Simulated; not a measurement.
# Sr2SnO4 (I4/mmm): Y_Sn, q = −1

Wanted: the geometry of Y_Sn at charge −1 in Sr2SnO4 (I4/mmm), and the states that it brings. We take a cell of 56 host atoms with 1 Sn taken out and 1 Y put in.

Program: an electronic-structure code. Level of theory: plane-wave PAW DFT, PBEsol; relaxation and single points of a defect supercell at fixed charge in a uniform background. Results are calculated unless marked as measured.

### Step 1. The structure

The cell holds 56 atoms: 16 Sr, 7 Sn, 32 O and 1 Y. Cell: a = 8.118 Å, b = 8.118 Å, c = 12.521 Å, α = 90.0°, β = 90.0°, γ = 90.0°. It derives from Sr2SnO4 (space group I4/mmm). Nearest the centre at fractional (0.250, 0.750, 0.500): Y20 at 0.00 Å, O12 at 2.03 Å, O26 at 2.03 Å, O27 at 2.03 Å, O55 at 2.03 Å, O22 at 2.06 Å, O24 at 2.06 Å, Sr31 at 3.40 Å. The cell carries charge −1.

Coordinates:

```xyz
56
Lattice="8.1179 0.0000 0.0000 0.0000 8.1179 0.0000 0.0000 0.0000 12.5207" Properties=species:S:1:pos:R:3 pbc="T T T"
Sr    0.0000    0.0000    8.0886
Sr    2.0295    2.0295    1.8283
Sr    0.0000    0.0000    4.4321
Sr    2.0295    2.0295   10.6924
Sn    0.0000    0.0000    0.0000
Sn    2.0295    2.0295    6.2603
O     0.0000    0.0000   10.4600
O     2.0295    2.0295    4.1997
O     0.0000    0.0000    2.0607
O     2.0295    2.0295    8.3210
O     0.0000    2.0295    0.0000
O     2.0295    0.0000    6.2603
O     0.0000    2.0295    6.2603
O     2.0295    0.0000    0.0000
Sr    0.0000    4.0589    8.0886
Sr    2.0295    6.0884    1.8283
Sr    0.0000    4.0589    4.4321
Sr    2.0295    6.0884   10.6924
Sn    0.0000    4.0589    0.0000
Y     2.0295    6.0884    6.2603
O     0.0000    4.0589   10.4600
O     2.0295    6.0884    4.1997
O     0.0000    4.0589    2.0607
O     2.0295    6.0884    8.3210
O     0.0000    6.0884    0.0000
O     2.0295    4.0589    6.2603
O     0.0000    6.0884    6.2603
O     2.0295    4.0589    0.0000
Sr    4.0589    0.0000    8.0886
Sr    6.0884    2.0295    1.8283
Sr    4.0589    0.0000    4.4321
Sr    6.0884    2.0295   10.6924
Sn    4.0589    0.0000    0.0000
Sn    6.0884    2.0295    6.2603
O     4.0589    0.0000   10.4600
O     6.0884    2.0295    4.1997
O     4.0589    0.0000    2.0607
O     6.0884    2.0295    8.3210
O     4.0589    2.0295    0.0000
O     6.0884    0.0000    6.2603
O     4.0589    2.0295    6.2603
O     6.0884    0.0000    0.0000
Sr    4.0589    4.0589    8.0886
Sr    6.0884    6.0884    1.8283
Sr    4.0589    4.0589    4.4321
Sr    6.0884    6.0884   10.6924
Sn    4.0589    4.0589    0.0000
Sn    6.0884    6.0884    6.2603
O     4.0589    4.0589   10.4600
O     6.0884    6.0884    4.1997
O     4.0589    4.0589    2.0607
O     6.0884    6.0884    8.3210
O     4.0589    6.0884    0.0000
O     6.0884    4.0589    6.2603
O     4.0589    6.0884    6.2603
O     6.0884    4.0589    0.0000
```

The host's dielectric constants go in as inputs: (3.97, 3.97, 4.06) for the electrons alone, (40.36, 40.36, 12.61) with the ions, computed on the host (DFPT, PBEsol).

The cell's shortest repeat is 8.1 Å.

### Step 2. Geometry, PBEsol

Random displacements of about 0.05 Å break the site symmetry at the start, so that the relaxation can reach a distorted minimum if there is one. Forces are taken at one point at (¼, ¼, ¼). The cell holds 1 electron more than the neutral one, with a uniform background that keeps it neutral on the whole.

Input file qm1.relax/input.yaml:

```yaml
crystal:
  lattice:
    - [4.0589347, 0.0, 0.0]
    - [0.0, 4.0589347, 0.0]
    - [0.0, 0.0, 12.52065784]
  atoms:
    - { symbol: Sr, position: [0.0, 0.0, 0.6460198] }
    - { symbol: Sr, position: [0.5, 0.5, 0.1460198] }
    - { symbol: Sr, position: [0.0, 0.0, 0.3539802] }
    - { symbol: Sr, position: [0.5, 0.5, 0.8539802] }
    - { symbol: Sn, position: [0.0, 0.0, 0.0] }
    - { symbol: Sn, position: [0.5, 0.5, 0.5] }
    - { symbol: O, position: [0.0, 0.0, 0.83541901] }
    - { symbol: O, position: [0.5, 0.5, 0.33541901] }
    - { symbol: O, position: [0.0, 0.0, 0.16458099] }
    - { symbol: O, position: [0.5, 0.5, 0.66458099] }
    - { symbol: O, position: [0.0, 0.5, 0.0] }
    - { symbol: O, position: [0.5, 0.0, 0.5] }
    - { symbol: O, position: [0.0, 0.5, 0.5] }
    - { symbol: O, position: [0.5, 0.0, 0.0] }
  supercell: [2, 2, 1]
  defects: [{ substitution: { at: 19, symbol: "Y" } }]
total_charge: -1
basis:
  ecutwfc: 420
  xc_grid: 2
hamiltonian:
  xc: pbesol
kpoints:
  mp_grid: { grid: [1, 1, 1], shift: [0.25, 0.25, 0.25] }
scf:
  occupations: { method: fixed }
  max_iter: 100
output:
  forces: true
  charged_corrections:
    epsilon: [3.97, 3.97, 4.06]
    static_epsilon: [40.36, 40.36, 12.61]
relax:
  f_tol: 0.02
  max_steps: 80
  random_displacement: { amplitude: 0.05, seed: 7982 }
checkpoint:
  write: "../qm1.relax.run"
  compress: false
  write_wavefunctions: true
  write_every: 100000
```

On the command line:

```
$ dft run input.yaml --threads 4 --pin off --max-ram 6594MiB --backend cpu --events-out ev --progress --plain --runs-dir out
```

Numbers of over 12 decimals in the logs are rounded to 6 here.

Output:

```text
[... repeated set-up lines and file paths are left out, and long positions are rounded to six places ...]
Engine: dft, aarch64-unknown-linux-gnu
Pseudopotentials: kind: paw
Pseudopotential: Sr, paw, valence charge 10, recommended cutoff 420 eV (normal), Sr.paw
Pseudopotential: Sn, paw, valence charge 14, recommended cutoff 420 eV (normal), Sn.paw
Pseudopotential: O, paw, valence charge 6, recommended cutoff 420 eV (normal), O.paw
Pseudopotential: Y, paw, valence charge 11, recommended cutoff 420 eV (normal), Y.paw
Functional definition: PBEsol
  exchange = pbesol_x
  correlation = pbesol_c
Crystal: 56 atoms, lattice volume = 825.109 Å³
Basis set: ecut = 420 eV, 16097 PW (Γ), exchange–correlation on 120×120×180 points (8 copies of the dense FFT grid, shifted against one another)
Bands: 287, of which v1, the nominal top of the filled ones, is band 231 counted from 1 (230 counted from 0)
Symmetry: 1 space group operations
k-points: 1
Non-local potential: Sr, projectors of the file, l = 0: 3, l = 1: 2, l = 2: 2
Non-local potential: Sn, projectors of the file, l = 0: 2, l = 1: 2, l = 2: 2, l = 3: 2
Non-local potential: O, projectors of the file, l = 0: 2, l = 1: 2, l = 2: 1
Non-local potential: Y, projectors of the file, l = 0: 3, l = 1: 2, l = 2: 2, l = 3: 1
PAW form: soft (Blöchl's): semilocal exchange-correlation on the pseudo side does not see the compensation charge
PAW frozen core: Sr, regenerated for the run's functional, and the local potential with it (the file was generated under x = pbe(κ = 0.804, μ = 0.219515), c = pbe(β = 0.066725))
PAW frozen core: Sn, regenerated for the run's functional, and the local potential with it (the file was generated under x = pbe(κ = 0.804, μ = 0.219515), c = pbe(β = 0.066725))
PAW frozen core: O, regenerated for the run's functional, and the local potential with it (the file was generated under x = pbe(κ = 0.804, μ = 0.219515), c = pbe(β = 0.066725))
PAW frozen core: Y, regenerated for the run's functional, and the local potential with it (the file was generated under x = pbe(κ = 0.804, μ = 0.219515), c = pbe(β = 0.066725))
PAW one-centre angular grid: Sr, 110 points (default); XC on 64 Gauss nodes
PAW one-centre angular grid: Sn, 590 points (default); XC on 64 Gauss nodes
PAW one-centre angular grid: O, 110 points (default); XC on 64 Gauss nodes
PAW one-centre angular grid: Y, 590 points (default); XC on 64 Gauss nodes
Initial density: superposition of atomic densities (neutral atoms scaled as one to the charged cell's electrons: chi_scale 0, normalization atom), corrected by the library's trained network
Initial wavefunctions: pseudopotential atomic-orbital guess
Functional: x = pbesol(κ = 0.804, μ = 0.123457), c = pbesol(β = 0.046)
SCF iter   1: F=—  HF=-119313.870928 eV  |F-HF|=—  |Δ(HF+E_count)|=         —  Δρ=1.82e-2  dr2=2.39e0  ethr=1.77e-3  ⟨swp⟩=6.0  Hψ=1178  notcnv=0  defer=54
preconditioner: auto → Resta (q_TF=auto, 2.477 Å⁻¹)  ε∞=3.5  [insulator: Δε(μ)=2.789 eV  Ē_g=16.808 eV  n_scr=204 (ndim 8)  ℏωp=26.7 eV  f_vac=0.026  ε∞_Penn≈3.5]
SCF iter   2: F=—  HF=-119313.268132 eV  |F-HF|=—  |Δ(HF+E_count)|=   6.03e-1  Δρ=4.72e-3  dr2=1.38e-1  ethr=5.17e-4  ⟨swp⟩=3.0  Hψ=413  notcnv=0  defer=54
SCF iter   3: F=—  HF=-119313.232157 eV  |F-HF|=—  |Δ(HF+E_count)|=   3.60e-2  Δρ=1.72e-3  dr2=3.04e-2  ethr=2.99e-5  ⟨swp⟩=3.0  Hψ=417  notcnv=0  defer=54
SCF iter   4: F=—  HF=-119313.226525 eV  |F-HF|=—  |Δ(HF+E_count)|=   5.63e-3  Δρ=1.09e-3  dr2=1.06e-2  ethr=6.59e-6  ⟨swp⟩=3.0  Hψ=444  notcnv=0  defer=54
SCF iter   5: F=—  HF=-119313.224577 eV  |F-HF|=—  |Δ(HF+E_count)|=   1.95e-3  Δρ=2.75e-4  dr2=5.52e-4  ethr=2.29e-6  ⟨swp⟩=2.0  Hψ=340  notcnv=0  defer=54
SCF iter   6: F=—  HF=-119313.225109 eV  |F-HF|=—  |Δ(HF+E_count)|=   5.32e-4  Δρ=1.01e-4  dr2=8.96e-5  ethr=1.19e-7  ⟨swp⟩=3.0  Hψ=600  notcnv=0  defer=54
SCF iter   7: F=—  HF=-119313.225131 eV  |F-HF|=—  |Δ(HF+E_count)|=   2.21e-5  Δρ=7.21e-5  dr2=3.70e-5  ethr=1.94e-8  ⟨swp⟩=2.0  Hψ=416  notcnv=0  defer=54
SCF iter   8: F=-119313.225131 eV  HF=-119313.225130 eV  |F-HF|=1.50e-6  |Δ(HF+E_count)|=   1.27e-6  Δρ=1.55e-5  dr2=2.09e-6  ethr=2.16e-9  ⟨swp⟩=3.0  Hψ=1022  notcnv=0
SCF 1 converged in 8 iterations: F = -119313.225131 eV  dr2 = 2.09e-6
  greatest PAW one-centre occupation: 0.997 electrons in one spin orbital (limit 2), on the Sn atom at site 5 (counted from 0), in its partial waves of l = 2
relax step   1: F+E_penalty+E_count = -119313.22513113 eV  Δ(F+E_penalty+E_count) = +0.000e0 eV  max|allowed force component| = 4.838e0 eV/Å  Δτ_max = 0.0000 Å  (8 SCF iters, dr2 threshold 1.00e-5 eV, accepted)
[... the SCF cycles and remarks between the steps are left out from here to the last step ...]
relax step   2: F+E_penalty+E_count = -119314.77574156 eV  Δ(F+E_penalty+E_count) = -1.551e0 eV  max|allowed force component| = 9.842e-1 eV/Å  Δτ_max = 0.1937 Å  (7 SCF iters, dr2 threshold 1.00e-4 eV, accepted)
relax step   3: F+E_penalty+E_count = -119315.26661935 eV  Δ(F+E_penalty+E_count) = -4.909e-1 eV  max|allowed force component| = 3.903e-1 eV/Å  Δτ_max = 0.2000 Å  (7 SCF iters, dr2 threshold 6.05e-5 eV, accepted)
relax step   4: F+E_penalty+E_count = -119315.78755398 eV  Δ(F+E_penalty+E_count) = -5.209e-1 eV  max|allowed force component| = 2.414e-1 eV/Å  Δτ_max = 0.2000 Å  (8 SCF iters, dr2 threshold 9.52e-6 eV, accepted)
relax step   5: F+E_penalty+E_count = -119315.83002359 eV  Δ(F+E_penalty+E_count) = -4.247e-2 eV  max|allowed force component| = 5.085e-1 eV/Å  Δτ_max = 0.1951 Å  (8 SCF iters, dr2 threshold 9.16e-6 eV, accepted)
relax step   6: F+E_penalty+E_count = -119316.13495928 eV  Δ(F+E_penalty+E_count) = -3.049e-1 eV  max|allowed force component| = 1.224e-1 eV/Å  Δτ_max = 0.2000 Å  (7 SCF iters, dr2 threshold 9.90e-5 eV, accepted)
relax step   7: F+E_penalty+E_count = -119316.18779599 eV  Δ(F+E_penalty+E_count) = -5.284e-2 eV  max|allowed force component| = 2.764e-2 eV/Å  Δτ_max = 0.1173 Å  (9 SCF iters, dr2 threshold 9.36e-7 eV, accepted)
relax step   8: F+E_penalty+E_count = -119316.19285667 eV  Δ(F+E_penalty+E_count) = -5.061e-3 eV  max|allowed force component| = 2.761e-2 eV/Å  Δτ_max = 0.0934 Å  (9 SCF iters, accepted)
relax step   9: F+E_penalty+E_count = -119316.21378980 eV  Δ(F+E_penalty+E_count) = -2.093e-2 eV  max|allowed force component| = 2.156e-2 eV/Å  Δτ_max = 0.1195 Å  (9 SCF iters, accepted)
relax step  10: F+E_penalty+E_count = -119316.04667624 eV  Δ(F+E_penalty+E_count) = +1.671e-1 eV  max|allowed force component| = 4.579e-1 eV/Å  Δτ_max = 0.1952 Å  (10 SCF iters, rejected (line search))
relax step  11: F+E_penalty+E_count = -119316.21794135 eV  Δ(F+E_penalty+E_count) = -4.152e-3 eV  max|allowed force component| = 6.628e-3 eV/Å  Δτ_max = 0.0344 Å  (10 SCF iters, accepted)
relax step  12: F+E_penalty+E_count = -119316.21726716 eV  Δ(F+E_penalty+E_count) = +6.742e-4 eV  max|allowed force component| = 4.257e-2 eV/Å  Δτ_max = 0.0281 Å  (8 SCF iters, rejected (line search))
SCF iter   1: F=—  HF=-119316.218554 eV  |F-HF|=—  |Δ(HF+E_count)|=         —  Δρ=1.07e-3  dr2=5.68e-3  ethr=9.37e-6  ⟨swp⟩=6.0  Hψ=578  notcnv=0  defer=54
SCF iter   2: F=—  HF=-119316.217810 eV  |F-HF|=—  |Δ(HF+E_count)|=   7.44e-4  Δρ=5.18e-4  dr2=1.49e-3  ethr=1.23e-6  ⟨swp⟩=2.0  Hψ=386  notcnv=0  defer=54
SCF iter   3: F=—  HF=-119316.217704 eV  |F-HF|=—  |Δ(HF+E_count)|=   1.06e-4  Δρ=3.06e-4  dr2=6.70e-4  ethr=3.22e-7  ⟨swp⟩=2.0  Hψ=407  notcnv=0  defer=54
SCF iter   4: F=—  HF=-119316.217560 eV  |F-HF|=—  |Δ(HF+E_count)|=   1.44e-4  Δρ=6.17e-5  dr2=2.65e-5  ethr=1.45e-7  ⟨swp⟩=2.0  Hψ=395  notcnv=0  defer=53
SCF iter   5: F=—  HF=-119316.218238 eV  |F-HF|=—  |Δ(HF+E_count)|=   6.78e-4  Δρ=2.22e-5  dr2=3.61e-6  ethr=5.74e-9  ⟨swp⟩=2.0  Hψ=424  notcnv=0  defer=51
SCF iter   6: F=—  HF=-119316.218238 eV  |F-HF|=—  |Δ(HF+E_count)|=   8.62e-8  Δρ=9.75e-6  dr2=6.44e-7  ethr=7.82e-10  ⟨swp⟩=2.0  Hψ=446  notcnv=0  defer=51
SCF iter   7: F=-119316.218238 eV  HF=-119316.218238 eV  |F-HF|=3.63e-8  |Δ(HF+E_count)|=   3.16e-8  Δρ=3.80e-6  dr2=8.65e-8  ethr=2.16e-11  ⟨swp⟩=3.0  Hψ=1021  notcnv=0
SCF 13 converged in 7 iterations: F = -119316.218238 eV  dr2 = 8.65e-8
relax step  13: F+E_penalty+E_count = -119316.21823773 eV  Δ(F+E_penalty+E_count) = -2.964e-4 eV  max|allowed force component| = 1.948e-2 eV/Å  Δτ_max = 0.0139 Å  (7 SCF iters, accepted)
NSCF: frozen V_eff on 1 k-points
the band table was solved once a step of the walk had ended and its energy, with any forces and stress, was formed, with the checks that follow a solve (1381 applications of the Hamiltonian). They found nothing against the state; [...]
SCF converged after 7 iterations
Free energy (F): -119316.218238 eV
Harris-Foulkes:  -119316.218238 eV  (|F-HF|=3.63e-8)
Internal energy: -119316.218238 eV  (E = F + TS)
E sigma→0 (E₀):  -119316.218238 eV
Fermi energy:    8.532651 eV
--- Per-component energies (eV) ---
  E_band       = -1453.316606
  E_kinetic    = 11226.328181
  E_local      = -28927.732152  (includes V_loc(G=0)·N_el)
  E_nonlocal   = 4664.472121
  E_hartree    = 11276.410417
  E_xc         = -7936.521026
  E_vxc        = -6502.357623  (∫ρ·V_xc dr)
  E_paw        = -78494.787555  (= ΣΔE_a)
  E_vpaw       = -4466.927609  (= ΣTr[D̂ρ^β])
  E_aug_tail   = 0.078147  (compensation charges beyond the density's cutoff)
  E_ewald      = -31129.887793
  E_core_change = 5.421423  (= ΣΔE_core)
  E_smearing   = -0.000000  (= −TS)
  E_closure    = -0.000000  (closes the sum)
  E_deformation_potential = -18.663048  (in the stress; not in F)
  Σ components = -119316.218238   (vs F -119316.218238, Δ=0.00e0)
--- Forces (eV/Å), atoms counted from 1 ---
  atom   1  Sr     0.00177545    -0.00913267     0.00395224
  atom   2  Sr     0.00731379    -0.00533830     0.00522830
  atom   3  Sr    -0.00521743    -0.00237481    -0.00271972
  [... 8 atoms left out ...]
  atom  12  O      0.00055500     0.00058967    -0.00358481
  [... 4 atoms left out ...]
  atom  17  Sr     0.00039413     0.00251227     0.00233866
  [... 2 atoms left out ...]
  atom  20  Y     -0.00062226     0.00148205     0.00050098
  [... 1 atom left out ...]
  atom  22  O     -0.00465809     0.00247256    -0.00280010
  [... 1 atom left out ...]
  atom  24  O      0.00542691    -0.00323196     0.00030659
  [... 1 atom left out ...]
  atom  26  O     -0.00067847    -0.00100399     0.00321775
  atom  27  O      0.00032193    -0.00017017    -0.00394940
  [... 3 atoms left out ...]
  atom  31  Sr     0.00495571    -0.01055928    -0.00327185
  [... 23 atoms left out ...]
  atom  55  O      0.00025954     0.00019891     0.00306267
  [... 1 atom left out ...]
  max |Σ_I F_I| component: 1.06e-5 eV/Å
--- Charged-cell corrections in eV (Makov–Payne, q = -1.000 e, ε = [40.360, 40.360, 12.610]) ---
  F (periodic)     = -119316.218238  (uncorrected; the corrections below are reported, never added to it)
  E_corr1          = +0.039735  (monopole, q²α_M/2ε̄L, of the cell on which ε is isotropic)
  F Makov-Payne    = -119316.178503  (F + E_corr1; no measured alignment; for a localised charge, not one spread in a band: unchecked)
  no potential alignment in this run, which stands beside a crystal: run the host's input off dft write-host-input, and read the two finished runs by dft place-levels (neither reads a slab, a wire or a sheet, whose cell leaves a vacuum)
--- Band table (eV) ---
  k-point 0: bands = ["-30.0831", "-23.8919", "-23.8810", "-23.8718", [... 279 left out ...] "16.6113", "16.6299", "16.6993", "16.7789"]
--- Relaxed structure (13 steps of the walk, 11 accepted, 0 SCFs on fresh bases) ---
  F+E_penalty+E_count = -119316.21823773 eV   max|allowed force component| = 1.948e-2 eV/Å
  atoms:
    - { symbol: Sr, position: [-0.019945, 0.001681, 0.649152] }
    - { symbol: Sr, position: [0.250350, 0.262707, 0.147397] }
    - { symbol: Sr, position: [0.021068, -0.000139, 0.348773] }
    [... 8 atoms left out ...]
    - { symbol: O, position: [0.216433, 0.010228, 0.527907] }
    [... 4 atoms left out ...]
    - { symbol: Sr, position: [-0.008649, 0.499892, 0.352215] }
    [... 2 atoms left out ...]
    - { symbol: Y, position: [0.250322, 0.750124, 0.500189] }
    [... 1 atom left out ...]
    - { symbol: O, position: [0.249825, 0.800871, 0.324377] }
    [... 1 atom left out ...]
    - { symbol: O, position: [0.250810, 0.699408, 0.676017] }
    [... 1 atom left out ...]
    - { symbol: O, position: [0.284223, 0.490022, 0.472478] }
    - { symbol: O, position: [-0.009234, 0.712960, 0.501033] }
    [... 3 atoms left out ...]
    - { symbol: Sr, position: [0.489404, -0.001568, 0.349424] }
    [... 23 atoms left out ...]
    - { symbol: O, position: [0.509881, 0.787266, 0.499345] }
    [... 1 atom left out ...]
```

Elapsed: 2.7 min, on 4 threads of Arm Neoverse V2, shared host; peak memory 1.6 GiB; 10 min of CPU time.

Step by step:

| step | energy less that of the first step (eV) | largest force component (eV/Å) |
| --- | --- | --- |
| 1 | 0.0000 | 4.8375 |
| 2 | -1.5506 | 0.9842 |
| 3 | -2.0415 | 0.3903 |
| 4 | -2.5624 | 0.2414 |
| 5 | -2.6049 | 0.5085 |
| 6 | -2.9098 | 0.1224 |
| 7 | -2.9627 | 0.0276 |
| 8 | -2.9677 | 0.0276 |
| 9 | -2.9887 | 0.0216 |
| 10 | -2.8215 | 0.4579 |
| 11 | -2.9928 | 0.0066 |
| 12 | -2.9921 | 0.0426 |
| 13 | -2.9931 | 0.0195 |

Relaxation steps 10, 12 were tried and not accepted.

The atoms that moved most (Å, from the sites as typed, ahead of the random displacement, the mean shift of all atoms taken out):

| atom | dx | dy | dz | length |
| --- | --- | --- | --- | --- |
| O12 | -0.275 | 0.082 | 0.347 | 0.450 |
| O26 | 0.275 | -0.082 | -0.347 | 0.450 |
| O22 | -0.004 | 0.412 | -0.141 | 0.435 |
| O24 | 0.004 | -0.412 | 0.141 | 0.435 |
| O54 | -0.309 | -0.016 | 0.292 | 0.425 |
| O40 | 0.309 | 0.016 | -0.292 | 0.425 |
| O42 | 0.000 | 0.000 | -0.400 | 0.400 |
| O56 | 0.000 | 0.000 | 0.400 | 0.400 |

The largest force component ends at 0.0195 eV/Å, within the tolerance of 0.02 eV/Å. The energy fell by 2.99 eV, counted from the randomly displaced start.

Neighbours of Y20 at the end:

| atom | distance (Å) |
| --- | --- |
| O55 | 2.129 |
| O27 | 2.129 |
| O26 | 2.157 |
| O12 | 2.157 |
| O22 | 2.240 |
| O24 | 2.240 |
| Sr43 | 3.341 |
| Sr3 | 3.342 |
| Sr15 | 3.375 |
| Sr31 | 3.375 |

(Continued in part 2 of 3.)

[Logs are printed without paths, hosts, clocks, repeated set-up lines and the standing remarks that a program may print on its own settings, such as how far it seeks lower states.]

[Hosts, paths, dates, database ids (printed as entryN), source tags and the programs' standing remarks are cut or masked in the printed files.]

[A defect's name tells the site on which it was built; relaxed atoms can leave that site.]

[For some hosts the program warned that the k-mesh of the response run may be too coarse for force constants and the static dielectric constant; such warnings are not shown here.]
